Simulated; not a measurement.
# The substitutional impurity W_Si in SiO2 (P3_121) at charge 0, part 2 of 2

How does the lattice of SiO2 (P3_121) respond to W_Si at charge 0, and which states lie at the filling edge? The model is a cell of 72 host atoms with 1 Si taken out and 1 W put in.

Plane-wave PAW DFT, r2SCAN; relaxation and single points of a defect supercell.

So far: The starting structure; Relaxing the atoms, r2SCAN.

## (2) Relaxing the atoms, r2SCAN (continued)

Level of this step: plane-wave PAW DFT, r2SCAN; relaxation of all atoms of a defect supercell; PAW set soft_1.

The steps of the relaxation:

```
step  energy less that of the first step (eV)  largest force component (eV/Å)
   1                                   0.0000                         14.1334
   2                                  -8.3612                          3.2803
   3                                 -10.5692                          0.9917
   4                                 -11.1517                          0.9462
   5                                 -11.3609                          1.0844
   6                                 -11.6529                          0.3898
   7                                 -11.6958                          0.2677
   8                                 -11.7007                          0.2027
   9                                 -11.7042                          0.0250
  10                                 -11.7042                          0.0253
  11                                 -11.7047                          0.0068
```

The atoms that moved most (Å, from the sites as typed, ahead of the random displacement, the mean shift of all atoms taken out):

```
atom      dx      dy      dz  length
 O14   0.453   0.103   0.507   0.688
  O9  -0.136   0.445  -0.504   0.686
 O16  -0.295  -0.183   0.140   0.375
  O4  -0.009  -0.345  -0.141   0.373
 O35  -0.227   0.117   0.272   0.373
 O42   0.213  -0.136  -0.271   0.371
 O36   0.018   0.158   0.131   0.206
 O41   0.127   0.095  -0.131   0.206
```

The largest force component ends at 0.0068 eV/Å, within the tolerance of 0.02 eV/Å. The energy fell by 11.70 eV, counted from the randomly displaced start.

Neighbours of W10 at the end:

```
atom  distance (Å)
  O9         1.862
 O14         1.862
  O4         1.873
 O16         1.874
Si12         3.122
 Si2         3.123
Si30         3.135
Si38         3.135
```

## (3) Single point on the relaxed structure

Defect states can disperse in a cell of this size, so the energy is taken again at a 2×2×2 shifted mesh, on the relaxed structure. This run also reports how far each state near the gap is spread.

The sampling is now a 2×2×2 shifted mesh.

Input file q0.point/input.yaml:

```yaml
crystal:
  checkpoint: "../q0.relax_smeared.run"
  host: checkpoint
basis:
  ecutwfc: 500
  xc_grid: 2
hamiltonian:
  xc: r2scan
  pseudopotentials: { kind: paw, paw: { folder: soft_1 } }
kpoints:
  mp_grid: { grid: [2, 2, 2], shift: [0.5, 0.5, 0.5] }
scf:
  occupations: { method: fermi_dirac, width: 0.01 }
  max_iter: 80
output:
  forces: true
  eigenvalues: true
  charged_corrections:
    epsilon: [2.49, 2.49, 2.52]
    static_epsilon: [4.64, 4.64, 4.86]
    defect_position: [0.265514, 0.265514, 0.5]
  eigenstates: { localisation: true }
  populations: true
  band_densities: [{ bands: [v1, v1] }, { bands: [c1, c1] }]
  write_density: true
  write_potential: true
  volumetric_format: npy
  elf: true
checkpoint:
  read: "../q0.relax_smeared.run"
  write: "../q0.point.run"
  compress: false
  write_wavefunctions: false
  write_every: 100000
```

Launch:

```bash
$ dft run input.yaml --threads 4 --pin off --max-ram 15073MiB --backend cpu --events-out ev --progress --plain --runs-dir out
```

Numbers of over 12 decimals in the logs are rounded to 6 here.

Output:

```text
[...]
crystal.checkpoint: the structure is that of <dir>, a `relax` run, at its step 11: its result, under r2scan at a charge of 0 e; 72 atoms read, 0 with a starting moment; crystal.structure_sha256 for this input is
[...]
Crystal: 72 atoms, lattice volume = 908.797 Å³
Basis set: ecut = 500 eV, 23025 PW (Γ), exchange–correlation on 144×144×160 points (8 copies of the dense FFT grid, shifted against one another)
Bands: 269, of which v1, the nominal top of the filled ones, is band 197 counted from 1 (196 counted from 0)
Symmetry: 1 space group operations
[...]
k-points: 4 of 8 (time reversal used)
[...]
Stability of the state it starts from, as read at its close in the unpolarized treatment: not read negative (Ritz values of 1 − χ₀K, real part plus size of imaginary part, from 0.93 to 1.0, by its mixing steps under no symmetry)
[...]
SCF iter   5: F=-52475.681867 eV  HF=-52475.681867 eV  |F-HF|=1.27e-9  |Δ(HF+E_count)|=   1.82e-9  Δρ=1.62e-6  dr2=2.23e-8  dr2_τ=2.75e-9  ethr=2.54e-11  ⟨swp⟩=13.8  Hψ=7747  notcnv=0
SCF 1 converged in 5 iterations: F = -52475.681867 eV  dr2 = 2.23e-8
[...]
SCF converged after 5 iterations
Free energy (F): -52475.681867 eV
[...]
Internal energy: -52475.681867 eV  (E = F + TS)
E sigma→0 (E₀):  -52475.681867 eV
Fermi energy:    6.886061 eV
[...]
--- Forces (eV/Å), atoms counted from 1 ---
  atom   1  Si    -0.00241994    -0.00306695    -0.00009262
  atom   2  Si    -0.00970567    -0.00553404    -0.00620429
  [... 1 atom left out ...]
  atom   4  O      0.00454904     0.00032271     0.00984602
  [... 4 atoms left out ...]
  atom   9  O     -0.00104476    -0.00198450     0.00210982
  atom  10  W      0.00239758     0.00758293    -0.00011122
  [... 1 atom left out ...]
  atom  12  Si     0.00097991    -0.00906937     0.00563630
  [... 1 atom left out ...]
  atom  14  O     -0.00156655    -0.00220472    -0.00360019
  atom  15  O     -0.00032535     0.00706832    -0.00416780
  atom  16  O      0.00178109     0.00272390    -0.01102200
  [... 13 atoms left out ...]
  atom  30  Si    -0.00661371    -0.00243020     0.00395591
  [... 7 atoms left out ...]
  atom  38  Si    -0.00101021    -0.00963210    -0.00199834
  [... 34 atoms left out ...]
  max |Σ_I F_I| component: 1.18e-3 eV/Å
--- Band table (eV) ---
[...]
[... further k-points left out ...]
--- Löwdin populations: 72 sites ---
  site symbol       q [e]
     0     Si      2.1988
     1     Si      2.2247
  [... 1 atom left out ...]
     3      O      6.6847
  [... 4 atoms left out ...]
     8      O      6.6789
     9      W     12.6220
  [... 1 atom left out ...]
    11     Si      2.2248
  [... 1 atom left out ...]
    13      O      6.6789
    14      O      6.7908
    15      O      6.6847
  [... 13 atoms left out ...]
    29     Si      2.2212
  [... 7 atoms left out ...]
    37     Si      2.2212
  [... 34 atoms left out ...]
  spilling = 0.013073 (of n_electrons = 394.000000)
--- Band densities, each state counted as filled ---
  window                                       electrons  max residual (eV)  cut levels
  bands: [v1, v1]                               2.000000             3.3e-9           0
  bands: [c1, c1]                               2.000000             1.7e-4           0
```

Elapsed: 2 min, on 4 threads of Arm Neoverse V1, shared host; peak memory 5.6 GiB; 7.7 min of CPU time.

The column dr2 measures how far the density is from self-consistency, as an energy; F and HF (Harris–Foulkes) agree once it is small.

Under r2SCAN at a 2×2×2 shifted mesh the largest force component on this structure is 0.01 eV/Å.

From eigenstates.tsv, first k-point; energies on the run's zero. The participation number counts the atoms that a state is spread over, of 72; bands count from 0.

```
spin  band  energy (eV)  occupation  participation  largest share on  share
both   191        2.118        2.00           33.5               O61   0.07
both   192        2.162        2.00           29.4               O25   0.08
both   193        2.182        2.00           40.5               O68   0.04
both   194        2.204        2.00           39.3               O49   0.04
both   195        2.242        2.00           41.8               O63   0.05
both   196        6.070        2.00            2.3               W10   0.65
both   197        7.705        0.00            2.6               W10   0.59
both   198        8.219        0.00            2.6               W10   0.60
both   199        8.258        0.00            2.5               W10   0.61
both   200        9.722        0.00           64.7               W10   0.04
both   201        9.910        0.00            9.4               W10   0.29
```

Under r2SCAN at the first k-point of a 2×2×2 shifted mesh, the highest filled state is spread over 2 of 72 atoms, and the lowest empty one, 1.64 eV above it, is spread over 3 of 72 atoms.

Löwdin populations of the atoms near the centre, and their excess over far atoms of the same element, which can also hold differences between inequivalent host sites (the log counts sites from 0):

```
atom  distance from the centre (Å)  electrons  excess
 W10                          0.02     12.622       -
  O4                          1.86      6.685  -0.106
 O16                          1.86      6.685  -0.106
 O14                          1.88      6.679  -0.112
  O9                          1.88      6.679  -0.112
 Si2                          3.11      2.225   0.025
Si12                          3.11      2.225   0.025
Si30                          3.14      2.221   0.022
```

Smooth density of the highest filled band in the ac plane at fractional y = 0.266, through the centre, with atoms of Si and W and O within 0.45 Å of it.

Values in Å⁻³, 13 rows by 16 columns, each cell a mean:
```
0.00 0.00 0.00 0.00 0.00 0.00 0.00 0.00 0.00 0.00 0.00 0.00 0.00 0.00 0.00 0.00
0.00 0.00 0.00 0.00 0.00 0.00 0.00 0.00 0.00 0.00 0.00 0.00 0.00 0.00 0.00 0.00
0.00 0.00 0.00 0.00 0.00 0.00 0.00 0.00 0.00 0.00 0.00 0.00 0.00 0.00 0.00 0.00
0.00 0.00 0.00 0.00 0.00 0.00 0.00 0.00 0.00 0.00 0.00 0.00 0.00 0.00 0.00 0.00
0.00 0.00 0.00 0.00 0.00 0.01 0.01 0.00 0.00 0.00 0.00 0.00 0.00 0.00 0.00 0.00
0.00 0.02 0.04 0.04 0.09 0.11 0.08 0.02 0.00 0.00 0.00 0.00 0.00 0.00 0.00 0.00
0.00 0.03 0.14 0.23 0.21 0.25 0.10 0.01 0.00 0.00 0.00 0.00 0.00 0.00 0.00 0.00
0.00 0.01 0.02 0.02 0.06 0.01 0.01 0.01 0.00 0.00 0.00 0.00 0.00 0.00 0.00 0.00
0.00 0.00 0.00 0.00 0.00 0.00 0.00 0.01 0.00 0.00 0.00 0.00 0.00 0.00 0.00 0.00
0.00 0.00 0.00 0.00 0.00 0.00 0.00 0.00 0.00 0.00 0.00 0.00 0.00 0.00 0.00 0.00
0.00 0.00 0.00 0.00 0.00 0.00 0.00 0.00 0.00 0.00 0.00 0.00 0.00 0.00 0.00 0.00
0.00 0.00 0.00 0.00 0.00 0.00 0.00 0.00 0.00 0.00 0.00 0.00 0.00 0.00 0.00 0.00
0.00 0.00 0.00 0.00 0.00 0.00 0.00 0.00 0.00 0.00 0.00 0.00 0.00 0.00 0.00 0.00
```
Columns run along a (9.8 Å), rows up along c (10.8 Å). Atoms in or near the plane, at fractional coordinates: Si at (0.27, 0.00), Si at (0.99, 0.33), W at (0.27, 0.50), Si at (0.00, 0.83), O at (0.43, 0.94), Si at (0.77, 0.99), Si at (0.51, 0.32), O at (0.63, 0.40), O at (0.92, 0.44), Si at (0.77, 0.50), Si at (0.50, 0.83), O at (0.93, 0.93).

Smooth density of the lowest empty band in the ac plane at fractional y = 0.266, through the centre, with atoms of Si and W and O within 0.45 Å of it.

Ten steps, logarithmic in the rise over the least value, from '_' (0.00 × 1e-1 Å⁻³) to '@' (8.29 × 1e-1 Å⁻³), each cell a mean:
```
________________________________________________________
________________________________________________________
________________________________________________________
________________________________________________________
________________________________________________________
________________________________________________________
________________________________________________________
________________________________________________________
__________::--==--..____________________________________
________..==##%%##==____________________________________
__________==%%@@%%--..__________________________________
________..--**##**==--..________________________________
________::--++%%%%++..__________________________________
__________::**@@@@**::__________________________________
__________..==****--..::::______________________________
______....____::..__..----::____________________________
____........________..::--::____________________________
______________________......____________________________
________________________________________________________
________________________________________________________
________________________________________________________
________________________________________________________
________________________________________________________
________________________________________________________
```
Columns run along a (9.8 Å), rows up along c (10.8 Å). Atoms in or near the plane, at fractional coordinates: Si at (0.27, 0.00), Si at (0.99, 0.33), W at (0.27, 0.50), Si at (0.00, 0.83), O at (0.43, 0.94), Si at (0.77, 0.99), Si at (0.51, 0.32), O at (0.63, 0.40), O at (0.92, 0.44), Si at (0.77, 0.50), Si at (0.50, 0.83), O at (0.93, 0.93).

Valence density in the ac plane at fractional y = 0.266, through the centre, with atoms of Si and W and O within 0.45 Å of it. It is the smooth field of the valence electrons, not physical close to the nuclei.

Values in e/Å³, 13 rows by 16 columns, each cell a mean:
```
0.3 0.3 0.9 0.9 0.3 1.0 3.8 2.4 0.3 0.3 0.8 0.8 0.3 1.0 4.0 2.7
0.3 0.7 2.0 1.3 0.3 0.4 1.4 1.2 0.3 0.7 2.0 1.2 0.2 0.4 1.6 1.4
0.4 0.4 0.3 0.2 0.0 0.0 0.1 0.3 0.4 0.4 0.3 0.2 0.0 0.0 0.1 0.3
0.7 0.4 0.1 0.0 0.0 0.0 0.1 0.3 0.7 0.4 0.1 0.0 0.0 0.0 0.0 0.3
0.2 0.1 0.1 0.1 0.1 0.1 0.0 0.1 0.2 0.1 0.0 0.1 0.1 0.1 0.0 0.1
0.0 0.0 0.1 1.1 2.4 0.9 0.1 0.0 0.0 0.0 0.1 0.2 0.3 0.2 0.1 0.1
0.2 0.1 0.4 3.3 5.4 2.7 0.4 0.1 0.1 0.2 0.4 0.4 0.2 0.7 2.3 1.3
0.4 0.3 0.5 0.8 1.3 0.8 1.1 0.6 0.3 1.0 2.9 1.4 0.3 0.9 4.1 2.7
0.2 0.3 0.4 0.3 0.1 0.2 0.6 0.5 0.2 0.6 1.0 0.4 0.1 0.1 0.4 0.4
0.8 0.4 0.1 0.0 0.0 0.0 0.1 0.2 0.6 0.5 0.1 0.0 0.0 0.0 0.1 0.3
0.4 0.3 0.1 0.0 0.1 0.0 0.0 0.2 0.7 0.6 0.1 0.0 0.1 0.0 0.0 0.2
0.0 0.0 0.1 0.2 0.3 0.2 0.0 0.0 0.1 0.1 0.1 0.2 0.3 0.1 0.0 0.0
0.1 0.0 0.1 0.2 0.2 0.3 0.4 0.2 0.1 0.0 0.1 0.2 0.2 0.3 0.4 0.2
```
Columns run along a (9.8 Å), rows up along c (10.8 Å). Atoms in or near the plane, at fractional coordinates: Si at (0.27, 0.00), Si at (0.99, 0.33), W at (0.27, 0.50), Si at (0.00, 0.83), O at (0.43, 0.94), Si at (0.77, 0.99), Si at (0.51, 0.32), O at (0.63, 0.40), O at (0.92, 0.44), Si at (0.77, 0.50), Si at (0.50, 0.83), O at (0.93, 0.93).

## (4) What came out

| Property | Result |
| --- | --- |
| charge | 0 |
| total moment | none, the run has no spin polarisation |
| energy gained in the first finished relaxation of this state as set up | 11.70 eV, from the randomly displaced start |
| largest displacement from the ideal sites | 0.69 Å |
| neighbours of W10 | O 1.86, O 1.86, O 1.87, O 1.87, Si 3.12, Si 3.12, Si 3.13, Si 3.14 Å |
| move of W10 off its site | 0.02 Å |
| highest filled state at the first k-point | spread over 2 of 72 atoms |
| lowest empty state at the first k-point | 1.64 eV above it, spread over 3 of 72 atoms |

In words: At charge 0 the cell relaxes by 11.70 eV from its start (a figure that depends in part on that start) in its first finished relaxation; after the last one (r2SCAN) atoms stand up to 0.69 Å from the ideal sites; at the first k-point the highest filled state is spread over 2 of 72 atoms and the lowest empty one lies 1.64 eV above it. The energy fell by 11.705 eV from the randomly displaced start; against the sites as typed, O14 ends farthest off, by 0.69 Å, once the mean shift is taken out. Fixed occupations did not converge here, and a width of 0.01 eV did. Limits: r2SCAN makes the gap too small and tends to spread out bound carriers; spin–orbit coupling, which can matter with heavy atoms, is left out.

[Logs are printed without paths, hosts, clocks, repeated set-up lines and the standing remarks that a program may print on its own settings, such as how far it seeks lower states.]

[Hosts, paths, dates, database ids (printed as entryN), source tags and the programs' standing remarks are cut or masked in the printed files.]

[A defect's name tells the site on which it was built; relaxed atoms can leave that site.]

[For some hosts the program warned that the k-mesh of the response run may be too coarse for force constants and the static dielectric constant; such warnings are not shown here.]
